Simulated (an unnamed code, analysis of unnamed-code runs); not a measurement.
# MgO (Fm-3m): In_Mg, q = 0, part 2 of 2

Wanted: the geometry of In_Mg at charge 0 in MgO (Fm-3m), and the states that it brings. We take a cell of 64 host atoms with 1 Mg taken out and 1 In put in.

unnamed code; plane-wave PAW DFT, PBEsol; relaxation and single points of a defect supercell.

So far: The starting structure; Relaxing the atoms, PBEsol.

## 3. Single point on the relaxed structure

Level of this step: plane-wave PAW DFT, PBEsol; single point of a neutral defect supercell on the structure relaxed with PBEsol (unnamed code).

This run also reports how far each state near the gap is spread, and the spin density at the nuclei.

q0_M1.point/input.yaml reads:

```yaml
crystal:
  checkpoint: "../q0_M1.relax_smeared.run"
  host: checkpoint
basis:
  ecutwfc: 420
  xc_grid: 2
hamiltonian:
  xc: pbesol
kpoints:
  mp_grid: { grid: [1, 1, 1] }
magnetization:
  spin_polarized: true
  initial_magnetization: 1
  spin_locking: { lock_magnetization: hard }
scf:
  occupations: { method: fermi_dirac, width: 0.01 }
  max_iter: 100
output:
  forces: true
  eigenvalues: true
  charged_corrections:
    epsilon: 3.25
    static_epsilon: 10.37
    defect_position: [0.5, 0.5, 0.5]
  eigenstates: { localisation: true }
  populations: true
  efg: {}
  band_densities: [{ bands: [v1, v1] }, { bands: [c1, c1] }]
  write_density: true
  write_potential: true
  volumetric_format: npy
  elf: true
checkpoint:
  read: "../q0_M1.relax_smeared.run"
  write: "../q0_M1.point.run"
  compress: false
  write_wavefunctions: false
  write_every: 100000
```

The run is started by

```console
dft run input.yaml --threads 4 --pin off --max-ram 14131MiB --backend cpu --events-out ev --progress --plain --runs-dir out
```

Numbers of over 12 decimals in the logs are rounded to 6 here.

Log:

```text
[...]
Warning: at least one further symmetry operation maps every atom of the structure, as the run holds it, onto an atom to within 1.51e-5 (fractional), and is not used: to satisfy it, and what else the atoms miss by up to 2.00e-5, twice [...]
crystal.checkpoint: the structure is that of <dir>, a `relax` run, at its step 5: its result, under pbesol at a charge of 0 e; 64 atoms read, 0 with a starting moment; crystal.structure_sha256 for this input is
In: output.efg is read without spin–orbit coupling, which moves field gradients at and beside such atoms by some per cent and up to a factor of two; PAW files take it under magnetization.noncollinear and magnetization.spin_orbit
[...]
Crystal: 64 atoms, lattice volume = 598.823 Å³
Basis set: ecut = 420 eV, 11753 PW (Γ), exchange–correlation on 120×120×120 points (8 copies of the dense FFT grid, shifted against one another)
Bands: 322, of which v1, the nominal top of the filled ones, is band 258 counted from 1 (257 counted from 0)
Symmetry: 1 space group operations
[...]
k-points: 1
[...]
Starting moments: Σ|m| = 1 μB on 64 of 64 sites; this step starts from the density that it was given
[...]
SCF iter   1: F=—  HF=-82835.355598 eV  |F-HF|=—  |Δ(HF+E_count)|=         —  Δρ=3.02e-7 (↑3.02e-7 ↓2.76e-7)  dr2=1.34e-9  dr2_m=4.80e-11  M=1.000 μB ∫|m|=1.059 μB  β_m=0.30  ethr=1.00e-12  ⟨swp⟩=3.5  Hψ=1587  notcnv=0
[...]
SCF iter   2: F=-82835.355598 eV  HF=-82835.355598 eV  |F-HF|=2.91e-11  |Δ(HF+E_count)|=  1.46e-11  Δρ=2.04e-7 (↑2.04e-7 ↓1.85e-7)  dr2=6.37e-10  dr2_m=2.60e-11  M=1.000 μB ∫|m|=1.059 μB  ethr=1.00e-12  ⟨swp⟩=5.5  Hψ=2562  notcnv=0
SCF 1 converged in 2 iterations: F = -82835.355598 eV  dr2 = 6.37e-10
[...]
SCF converged after 2 iterations
Magnetization: 1.0000 μB (258.0000 up, 257.0000 down)
Absolute magnetization: 1.0424 μB (∫|ρ↑−ρ↓|, with the PAW one-centre terms)
[...]
Per-site moments (μB) at R_I (Å): [(0.00261527, 0.868062), (0.00258387, 0.867191), (0.00258427, 0.867213), [... 61 left out ...]
Free energy (F): -82835.355598 eV
[...]
Internal energy: -82835.355598 eV  (E = F + TS)
E sigma→0 (E₀):  -82835.355598 eV
Fermi energy:    12.359777 (↑ 13.255011, ↓ 10.343672) eV
[...]
--- Forces (eV/Å), atoms counted from 1 ---
  atom   1  Mg     0.00034018     0.00020903     0.00017452
  atom   2  Mg    -0.00012159     0.00126571     0.00068313
  [... 9 atoms left out ...]
  atom  12  Mg     0.00393774     0.00373026    -0.00071635
  [... 6 atoms left out ...]
  atom  19  Mg     0.00344625     0.00014702     0.00384824
  [... 11 atoms left out ...]
  atom  31  O     -0.00814039     0.00043222    -0.00023619
  [... 2 atoms left out ...]
  atom  34  Mg     0.00005053     0.00391998     0.00390537
  [... 11 atoms left out ...]
  atom  46  O     -0.00007672    -0.00855592     0.00021983
  [... 6 atoms left out ...]
  atom  53  O     -0.00007335    -0.00012159    -0.00819281
  [... 3 atoms left out ...]
  atom  57  In     0.00015071    -0.00025814     0.00029282
  [... 3 atoms left out ...]
  atom  61  O     -0.00007083    -0.00017866     0.00799253
  atom  62  O     -0.00015671     0.00802532     0.00008593
  atom  63  O      0.00828836     0.00044276    -0.00012315
  [... 1 atom left out ...]
  max |Σ_I F_I| component: 4.37e-5 eV/Å
--- PAW observables at the nuclei: V_zz in 10²¹ V/m², potentials from the cell's mean, atoms counted from 1 ---
  [... 22 lines on atoms farther from the defect left out ...]
  atom  12  Mg V_zz =    +0.228121   η = 0.3113   by run symmetry: allowed
            electrostatic potential = -1104.856828 V   contact ρ = 7762.269063 e/Å³   contact ρ_s (e/Å³): all electrons +0.298793, valence +0.295084
  [... 12 lines on atoms farther from the defect left out ...]
  atom  19  Mg V_zz =    +0.228525   η = 0.3156   by run symmetry: allowed
[...]
atom  31  O  V_zz =    +2.172224   η = 0.0002   by run symmetry: allowed
[...]
atom  34  Mg V_zz =    +0.228235   η = 0.3130   by run symmetry: allowed
[...]
atom  46  O  V_zz =    +2.172215   η = 0.0002   by run symmetry: allowed
[...]
atom  53  O  V_zz =    +2.172002   η = 0.0001   by run symmetry: allowed
[...]
atom  57  In V_zz =    +0.001238   η = 0.1828   by run symmetry: allowed
[...]
atom  61  O  V_zz =    +2.171682   η = 0.0001   by run symmetry: allowed
[...]
atom  62  O  V_zz =    +2.171868   η = 0.0001   by run symmetry: allowed
[...]
atom  63  O  V_zz =    +2.171886   η = 0.0001   by run symmetry: allowed
[...]
--- Band table (eV) ---
[...]
--- Löwdin populations: 64 sites ---
  site symbol       q [e]    m [muB]
     0     Mg      8.4810     0.0099
     1     Mg      8.4804     0.0089
  [... 9 atoms left out ...]
    11     Mg      8.4657     0.0148
  [... 6 atoms left out ...]
    18     Mg      8.4657     0.0148
  [... 11 atoms left out ...]
    30      O      7.2250     0.0355
  [... 2 atoms left out ...]
    33     Mg      8.4657     0.0148
  [... 11 atoms left out ...]
    45      O      7.2250     0.0355
  [... 6 atoms left out ...]
    52      O      7.2250     0.0355
  [... 3 atoms left out ...]
    56     In     12.3850     0.1778
  [... 3 atoms left out ...]
    60      O      7.2250     0.0355
    61      O      7.2250     0.0355
    62      O      7.2250     0.0355
  [... 1 atom left out ...]
  spilling = 0.009050 (of n_electrons = 515.000000)
--- Band densities, each state counted as filled ---
  window                                       electrons  max residual (eV)  cut levels
  bands: [v1, v1]                    1.000000 + 1.000000             3.6e-6           0
  bands: [c1, c1]                    1.000000 + 1.000000             4.7e-6           0
```

It took 15 s on 4 threads of Arm Neoverse V1, shared host; peak memory 1.3 GiB.

States next to the filling edge at the first k-point, on the run's own zero (eigenstates.tsv). The participation number counts the atoms that a state is spread over, of 64; bands count from 0.

```tsv
spin	band	energy (eV)	occupation	participation	largest share on	share
down	251	7.679	1.00	10.9	O5	0.16
down	252	7.742	1.00	11.1	O53	0.15
down	253	7.742	1.00	11.1	O31	0.18
down	254	8.260	1.00	33.4	O7	0.04
down	255	8.260	1.00	33.7	O5	0.04
down	256	8.260	1.00	33.6	O6	0.04
down	257	12.416	0.00	29.9	In57	0.12
down	258	14.316	0.00	16.4	In57	0.20
down	259	15.546	0.00	30.7	In57	0.10
down	260	15.546	0.00	30.5	In57	0.10
down	261	15.546	0.00	29.7	In57	0.10
up	252	7.688	1.00	13.5	O53	0.12
up	253	7.688	1.00	13.5	O31	0.16
up	254	8.248	1.00	33.1	O7	0.04
up	255	8.248	1.00	33.4	O5	0.04
up	256	8.248	1.00	33.4	O6	0.04
up	257	12.303	1.00	26.7	In57	0.13
up	258	14.207	0.00	18.0	In57	0.19
up	259	15.437	0.00	28.4	In57	0.11
up	260	15.437	0.00	28.4	In57	0.11
up	261	15.437	0.00	27.6	In57	0.11
up	262	15.938	0.00	50.2	O8	0.03
```

Under PBEsol at the zone centre alone, the highest filled state is spin up, spread over 27 of 64 atoms, and the lowest empty one, 0.11 eV above it, is spin down, spread over 30 of 64 atoms.

Löwdin populations of the atoms near the centre, and their excess over far atoms of the same element, which can also hold differences between inequivalent host sites (the log counts sites from 0):

```tsv
atom	distance from the centre (Å)	electrons	excess
In57	0.01	12.385	-
O31	2.18	7.225	-0.156
O53	2.18	7.225	-0.156
O46	2.19	7.225	-0.156
O62	2.19	7.225	-0.156
O61	2.19	7.225	-0.156
O63	2.20	7.225	-0.156
Mg19	3.02	8.466	-0.015
```

The largest moments in the atoms' spheres: In57 0.06, O62 0.03, O31 0.03, O53 0.03, O61 0.03, O63 0.03 μB.

Isotropic hyperfine couplings from the contact spin densities (Fermi contact term with core polarisation, no dipolar part), the largest:

```tsv
atom	isotope	distance from the centre (Å)	contact spin density (e/Å³)	A (MHz)
In57	115In	0.01	33.8	4934.5
O62	17O	2.19	1.50	-134.7
O31	17O	2.18	1.50	-134.7
O53	17O	2.18	1.50	-134.7
O61	17O	2.19	1.50	-134.7
O63	17O	2.20	1.50	-134.7
O46	17O	2.19	1.50	-134.7
O14	17O	4.71	0.573	-51.4
O29	17O	4.71	0.573	-51.4
O45	17O	4.72	0.573	-51.4
```

Spin density in the ac plane at fractional y = 0.500, through the centre, with atoms of Mg and O and In within 0.45 Å of it.

Ten even steps from '_' (-0.04 e/Å³) to '@' (0.11 e/Å³), each cell a mean:
```
::::::::::::----::::::::::::::::::----::::::::::
::::::::::::::::::::::::::::::::::::::::::::::::
::::::::::::::::::::--------::::::::::::::::::::
::::::::::::::::::::::::--::::::::::::::::::::::
::::::::::::::::::::::::::::::::::::::::::::::::
--::::::::::::::::::--++##==::::::::::::::::::--
----::::::::::::::::--**@@==::::::::::::::::::--
::::::::::::::::::::::------::::::::::::::::::::
::::::::::::::::::--------------::::::::::::::::
::::::::::::::::::--==----==----::::::::::::::::
::::----::::++==::--==::::--==----====::::--::::
::::----::--@@**::----..__::------@@##::----::::
::::----::--##++::----....::------**++::::--::::
::::----::::----::--==----====--::----::::--::::
::::::::::::::::::--------------::::::::::::::::
::::::::::::::::::::::::::::::::::::::::::::::::
--::::::::::::::::::::++**==::::::::::::::::::--
----::::::::::::::::--##@@++::::::::::::::::::--
::::::::::::::::::::::----::::::::::::::::::::::
::::::::::::::::::::::::::::::::::::::::::::::::
::::::::::::::::::::--------::::::::::::::::::::
::::::::::::::::::::--------::::::::::::::::::::
::::::::::::--::::::::::::::::::::--::::::::::::
::::::::::::----::::::::::::::::::----::::::::::
```
Columns run along a (8.4 Å), rows up along c (8.4 Å). Atoms in or near the plane, at fractional coordinates: Mg at (0.00, 0.00), Mg at (0.25, 0.25), O at (0.00, 0.25), O at (0.25, 0.00), Mg at (0.00, 0.50), Mg at (0.25, 0.75), O at (0.00, 0.75), O at (0.24, 0.50), Mg at (0.50, 0.00), Mg at (0.75, 0.25), O at (0.50, 0.24), O at (0.75, 0.00), In at (0.50, 0.50), Mg at (0.75, 0.75) and more.

ELF in the ac plane at fractional y = 0.500, through the centre, with atoms of Mg and O and In within 0.45 Å of it. It is the smooth field of the valence electrons, not physical close to the nuclei.

Ten even steps from '_' (0.00) to '@' (0.82), each cell a mean:
```
====..++@@%%##@@%%::::======..++@@%%##@@@@::::==
::..__--%%@@@@@@**..__::::..__--%%@@@@@@**::__::
--::....--++++==::..::------....--++++==::..::::
@@%%++..__....____--##@@@@%%++..__......__::**%%
@@@@%%::..====--__++@@@@%%@@%%::..====--..==@@@@
==@@@@::------==..**@@##++@@@@::::==::==..++@@##
##@@%%::::====--..++@@@@%%@@%%::..======..++@@%%
@@@@**..__::::..__--**%%%%##++..__..::..__--%%@@
++++::..::::::::....::::::::::....::::::....--++
..____--##@@@@##--..::::::::::::++%%@@%%++..____
==--..++@@@@@@@@++::::..__..::::##@@@@@@%%--..==
--==..**@@****@@**::..______::::%%%%++%%@@--::==
====..**@@%%##@@++::::____..::::##@@##@@@@--::==
--..__==%%@@@@%%==..::::..::::::**@@@@@@##::__::
::::....==****==::....::::::....--++**++--....::
@@%%++..__....____::==++**++--..__....____::**%%
@@@@%%::..====--__==%%@@@@@@##::..--==--__==@@@@
++@@@@::--==--==..**@@##**@@@@::::==--==..++@@##
##@@%%::::======..**@@%%**@@@@::::==--==..++@@%%
@@@@**..__::--..__==%%@@@@@@##::__::--..__--%%@@
++++::....::::::....==****++--....::::::....--++
....__::**%%@@%%++..__......__::**%%@@%%++..__..
==--..++@@@@@@@@%%::..====--__==@@@@@@@@%%::..==
--==..++@@##++@@@@::--==--==..++@@##==@@@@--::==
```
Columns run along a (8.4 Å), rows up along c (8.4 Å). Atoms in or near the plane, at fractional coordinates: Mg at (0.00, 0.00), Mg at (0.25, 0.25), O at (0.00, 0.25), O at (0.25, 0.00), Mg at (0.00, 0.50), Mg at (0.25, 0.75), O at (0.00, 0.75), O at (0.24, 0.50), Mg at (0.50, 0.00), Mg at (0.75, 0.25), O at (0.50, 0.24), O at (0.75, 0.00), In at (0.50, 0.50), Mg at (0.75, 0.75) and more.

Valence density in the ac plane at fractional y = 0.500, through the centre, with atoms of Mg and O and In within 0.45 Å of it. It is the smooth field of the valence electrons, not physical close to the nuclei.

Values in e/Å³, 13 rows by 16 columns, each cell a mean:
```
 7  1  0  2  3  1  0  4  7  1  0  2  3  1  0  4
 0  0  0  0  0  0  0  0  1  0  0  0  0  0  0  0
 4  1  0  6  9  1  1  3  4  1  0  5 10  1  1  3
 5  1  0  7 10  1  0  3  4  1  0  5 12  1  1  3
 1  0  0  0  0  0  0  1  1  0  0  0  0  0  0  0
 4  0  0  2  2  1  1  3  4  1  0  1  3  1  0  2
16  1  1  5  5  1  1  6  9  2  1  3  6  2  0  9
 1  0  0  1  1  0  0  1  2  1  0  1  1  0  0  1
 1  0  0  1  1  0  0  1  1  0  0  1  1  0  0  1
 6  1  0 10 15  1  1  4  5  1  0  8 17  2  1  4
 2  1  0  2  4  0  0  2  3  1  0  2  4  0  0  2
 1  0  0  1  1  0  0  0  1  0  0  1  1  0  0  0
14  1  1  4  5  1  0  8 14  1  1  3  5  1  0  7
```
Columns run along a (8.4 Å), rows up along c (8.4 Å). Atoms in or near the plane, at fractional coordinates: Mg at (0.00, 0.00), Mg at (0.25, 0.25), O at (0.00, 0.25), O at (0.25, 0.00), Mg at (0.00, 0.50), Mg at (0.25, 0.75), O at (0.00, 0.75), O at (0.24, 0.50), Mg at (0.50, 0.00), Mg at (0.75, 0.25), O at (0.50, 0.24), O at (0.75, 0.00), In at (0.50, 0.50), Mg at (0.75, 0.75) and more.

From the caveats of place-levels on the PBEsol run of this state at the zone centre alone, each cut to its opening words:

- charge 0 (1 μB): its only k-point is the zone centre, where a defect's energies can be off by tenths of an eV or more
- charge 0 (1 μB): flagged: stability check not made

## 4. Outcome

```
charge                                                                 : 0
total moment                                                           : 1.00 μB, locked in the input
energy gained in the first finished relaxation of this state as set up : 1.18 eV, from the randomly displaced start
largest displacement from the ideal sites                              : 0.08 Å
neighbours of In57                                                     : O 2.19, O 2.19, O 2.19, O 2.19, O 2.19, O 2.19 Å
move of In57 off its site                                              : 0.00 Å
highest filled state at the first k-point                              : spin up, spread over 27 of 64 atoms
lowest empty state at the first k-point                                : 0.11 eV above it, spin down, spread over 30 of 64 atoms
largest contact hyperfine coupling                                     : 4935 MHz (115In, In57)
```

What this shows: At charge 0 the cell relaxes by 1.18 eV from its start (a figure that depends in part on that start) in its first finished relaxation; after the last one (PBEsol) atoms stand up to 0.08 Å from the ideal sites; at the first k-point the highest filled state is spread over 27 of 64 atoms and the lowest empty one lies 0.11 eV above it. place-levels (PBEsol) holds charge 0 at 1 μB, and puts (0/−1) at 4.12 eV above the valence top, with a gap of 4.61 eV. The energy fell by 1.184 eV from the randomly displaced start; against the sites as typed, O53 ends farthest off, by 0.08 Å, once the mean shift is taken out. Limits: sampling at the zone centre alone can move energies of charged and open-shell states by tenths of an eV or more in cells of this size; the images are only 8.4 Å apart; PBEsol makes the gap too small and tends to spread out bound carriers; spin–orbit coupling, which can matter with heavy atoms, is left out.

[Logs are printed without paths, hosts, clocks, repeated set-up lines and the standing remarks that a program may print on its own settings, such as how far it seeks lower states.]

[Hosts, paths, dates, database ids (printed as entryN), source tags and the programs' standing remarks are cut or masked in the printed files.]

[A defect's name tells the site on which it was built; relaxed atoms can leave that site.]

[For some hosts the program warned that the k-mesh of the response run may be too coarse for force constants and the static dielectric constant; such warnings are not shown here.]
